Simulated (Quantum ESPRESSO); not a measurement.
**Moments of BaFeO2F from a parallel start**

Does BaFeO2F keep a moment from a parallel start?

Method: PBE with U = 2.7 eV on Fe d (ortho-atomic projectors); plane waves with GBRV 1.5 PBE potentials, no spin-orbit coupling, in Quantum ESPRESSO 7.5.

Most raw output is cut from this account.

### Step 1. The starting structure

It takes space group P4/mmm (No. 123, tetragonal). Conventional cell: a = 4.054 Å, b = 4.054 Å, c = 4.218 Å, α = 90.00°, β = 90.00°, γ = 90.00°. Ba has 4 F at 2.87 Å and 8 O at 2.93 Å nearest. Nearest to Fe lie 4 O at 2.03 Å and 2 F at 2.11 Å. Nearest to O lie 2 Fe at 2.03 Å and 4 Ba at 2.93 Å. Nearest to F lie 2 Fe at 2.11 Å and 4 Ba at 2.87 Å. Farther neighbours and most contacts between anions are not listed.

As a file:

```
Ba Fe O F
1.0
     4.05412    0.00000    0.00000
     0.00000    4.05412    0.00000
     0.00000    0.00000    4.21794
Ba Fe O F
1 1 2 1
Direct
  0.00000 0.00000 0.00000
  0.50000 0.50000 0.50000
  0.50000 0.00000 0.50000
  0.00000 0.50000 0.50000
  0.50000 0.50000 0.00000
```

The cell comes from Materials Project 2023-11-01, a database of computed structures, and need not be the stable phase.

### Step 2. Run 1 (ferro +)

The signs are those of the starting moments on the seeded atoms, the atoms that are given a moment.

ASE passes magmoms on as starting_magnetization. pw.x reads values of 1 or more as Bohr magnetons; where all are smaller, it reads them as fractions of the valence charge.

pw.py reads:

```python
from ase import Atoms
from ase.calculators.espresso import Espresso, EspressoProfile

atoms = Atoms(['Ba', 'Fe', 'O', 'O', 'F'],
    cell=[[4.05412, 0.0, 0.0],
         [0.0, 4.05412, 0.0],
         [0.0, 0.0, 4.217938]],
    scaled_positions=[[0.0, 0.0, 0.0],
         [0.5, 0.5, 0.5],
         [0.5, 0.0, 0.5],
         [0.0, 0.5, 0.5],
         [0.5, 0.5, 0.0]],
    pbc=True,
    magmoms=[0.0, 4.0, 0.0, 0.0, 0.0])
input_data = {
    'control': {'calculation': 'scf', 'prefix': 'pwscf', 'outdir': './tmp', 'disk_io': 'nowf'},
    'system': {'ecutwfc': 40.0, 'ecutrho': 280.0, 'nbnd': 34, 'occupations': 'smearing', 'smearing': 'fd', 'degauss': 0.00367493, 'nspin': 2},
    'electrons': {'conv_thr': 1e-08, 'electron_maxstep': 150, 'mixing_beta': 0.3},
}
atoms.calc = Espresso(
    profile=EspressoProfile(command='mpirun -n 2 pw.x -nk 2', pseudo_dir='pseudo'),
    pseudopotentials={'Fe': 'fe_pbe_v1.5.uspp.F.UPF', 'F': 'f_pbe_v1.4.uspp.F.UPF', 'Ba': 'ba_pbe_v1.uspp.F.UPF', 'O': 'o_pbe_v1.2.uspp.F.UPF'},
    input_data=input_data,
    kpts=(6, 6, 6),
    koffset=(0, 0, 0),
    additional_cards=['HUBBARD {ortho-atomic}', 'U Fe-3d 2.7000'])
energy = atoms.get_potential_energy(force_consistent=True)
print(f'free energy: {energy:.6f} eV')
print('site moments (muB):', atoms.get_magnetic_moments().round(3))
```

Command:

```sh
OMP_NUM_THREADS=1 python3 pw.py > pw.log
```

It took 42 s on 2 MPI ranks of Intel Xeon Platinum 8488C (Sapphire Rapids), shared host; peak memory 0.61 GiB; 83 s of CPU time.

Spin moment in the atom's sphere by atom:

```tsv
atom	spin moment in the atom's sphere (μB)
Ba1	0.00
Fe2	3.82
O3	0.23
O4	0.23
F5	0.09
```

Numbers from this step:

| Quantity | Value |
| --- | --- |
| smearing term TS | 0.008555 eV |
| magnetization | 4.748 μB |
| absolute magnetization | 4.76 μB |
| final state | ferromagnetic |

### Step 3. Run 2 (no spin polarisation)

pw.py, as its differences from that of step 2:

```diff
@@ -12,7 +12,6 @@
          [0.5, 0.5, 0.0]],
-    pbc=True,
-    magmoms=[0.0, 4.0, 0.0, 0.0, 0.0])
+    pbc=True)
 input_data = {
     'control': {'calculation': 'scf', 'prefix': 'pwscf', 'outdir': './tmp', 'disk_io': 'nowf'},
-    'system': {'ecutwfc': 40.0, 'ecutrho': 280.0, 'nbnd': 34, 'occupations': 'smearing', 'smearing': 'fd', 'degauss': 0.00367493, 'nspin': 2},
+    'system': {'ecutwfc': 40.0, 'ecutrho': 280.0, 'nbnd': 32, 'occupations': 'smearing', 'smearing': 'fd', 'degauss': 0.00367493},
     'electrons': {'conv_thr': 1e-08, 'electron_maxstep': 150, 'mixing_beta': 0.3},
@@ -28,2 +27 @@
 print(f'free energy: {energy:.6f} eV')
-print('site moments (muB):', atoms.get_magnetic_moments().round(3))
```

Command:

```sh
OMP_NUM_THREADS=1 python3 pw.py > pw.log
```

Elapsed: 24 s, on 2 MPI ranks; peak memory 0.46 GiB; 47 s of CPU time.

Read from the output:

* smearing term TS: 0.03854 eV
* final state: non-magnetic (no spin polarisation)

### Step 4. What a mistake does

As a test, an input with a fault in it is run.

pw.in reads:

```
&CONTROL
  calculation = 'scf'
  prefix = 'pwscf'
  outdir = './tmp'
  pseudo_dir = './pseudo'
  disk_io = 'nowf'
/
&SYSTEM
  ibrav = 0
  nat = 5
  ntyp = 4
  ecutwfc = 40
  ecutrho = 280
  nbnd = 34
  occupations = 'fixed'
  nspin = 2
  starting_magnetization(1) = 0
  starting_magnetization(2) = 0.25
  starting_magnetization(3) = 0
  starting_magnetization(4) = 0
/
&ELECTRONS
  conv_thr = 1d-08
  electron_maxstep = 100
  mixing_beta = 0.3
/
ATOMIC_SPECIES
Ba    137.3270 ba_pbe_v1.uspp.F.UPF
Fe     55.8450 fe_pbe_v1.5.uspp.F.UPF
O      15.9990 o_pbe_v1.2.uspp.F.UPF
F      18.9984 f_pbe_v1.4.uspp.F.UPF
CELL_PARAMETERS angstrom
   4.0541200000    0.0000000000    0.0000000000
   0.0000000000    4.0541200000    0.0000000000
   0.0000000000    0.0000000000    4.2179380000
ATOMIC_POSITIONS crystal
Ba      0.0000000000    0.0000000000    0.0000000000
Fe      0.5000000000    0.5000000000    0.5000000000
O       0.5000000000    0.0000000000    0.5000000000
O       0.0000000000    0.5000000000    0.5000000000
F       0.5000000000    0.5000000000    0.0000000000
K_POINTS automatic
6 6 6 0 0 0
HUBBARD {ortho-atomic}
U Fe-3d 2.7000
```

Command:

```sh
OMP_NUM_THREADS=1 mpirun -n 2 pw.x -nk 2 -in pw.in > pw.out
```

The job ended after 0.62 s (2 MPI ranks; peak memory 0.05 GiB).

The input was rejected at the start.

The program's message: “iosys (1): fixed occupations and lsda need tot_magnetization”

The fault put into the input: fixed occupations for a magnet without a total moment.

### Step 5. The states side by side

An order is kept where moments of 0.15 μB or more survive with the typed signs; meshes match where a doubled cell samples the same k points as the first cell.

Orders:

```tsv
start	final state	typed order kept	energy over the lowest (meV a seeded atom)	largest site moment (μB)	net moment (μB a cell of the first run)	mesh matched	CPU time (s)
ferro +	ferromagnetic	yes	0	3.817	4.748	yes	83.24
no spin polarisation	non-magnetic	-	2242	0	0	yes	47.14
```

### Step 6. Occupations of the corrected shells in the lowest state

Occupations of the Hubbard shells:

```tsv
block	type	shell	spin	electrons	occupation numbers
2	Fe	3d	up	4.943	0.963 0.993 0.995 0.995 0.996
2	Fe	3d	down	0.8587	0.123 0.149 0.170 0.170 0.247
```

### Step 7. What came out

| Item | Value |
| --- | --- |
| state found | ferromagnetic (from ferro +) |
| largest site moment | 3.82 μB |
| state without moments (under the same U) | 2242 meV a seeded atom higher |

In words: Under a U the spinless run pays the Hubbard penalty of a partly filled shell, so its energy overstates what forming the moments gains. No opposed start was run, so this says nothing of the order that the crystal takes. The smearing term is large for its width, so states at the Fermi level are partly filled: at this level the cell is a metal or has a gap of a few widths at most.

[Logs and program files are shortened in this print: banners, set-up blocks, solver, clock and traceback lines can be left out without a mark of their own.]

[Logs are printed without paths, hosts, clocks, repeated set-up lines and the standing remarks that a program may print on its own settings, such as how far it seeks lower states.]

[Hosts, paths, dates, database ids (printed as entryN), source tags and the programs' standing remarks are cut or masked in the printed files.]

[Where a cell is said to come from a database of computed structures, the database is the Materials Project.]
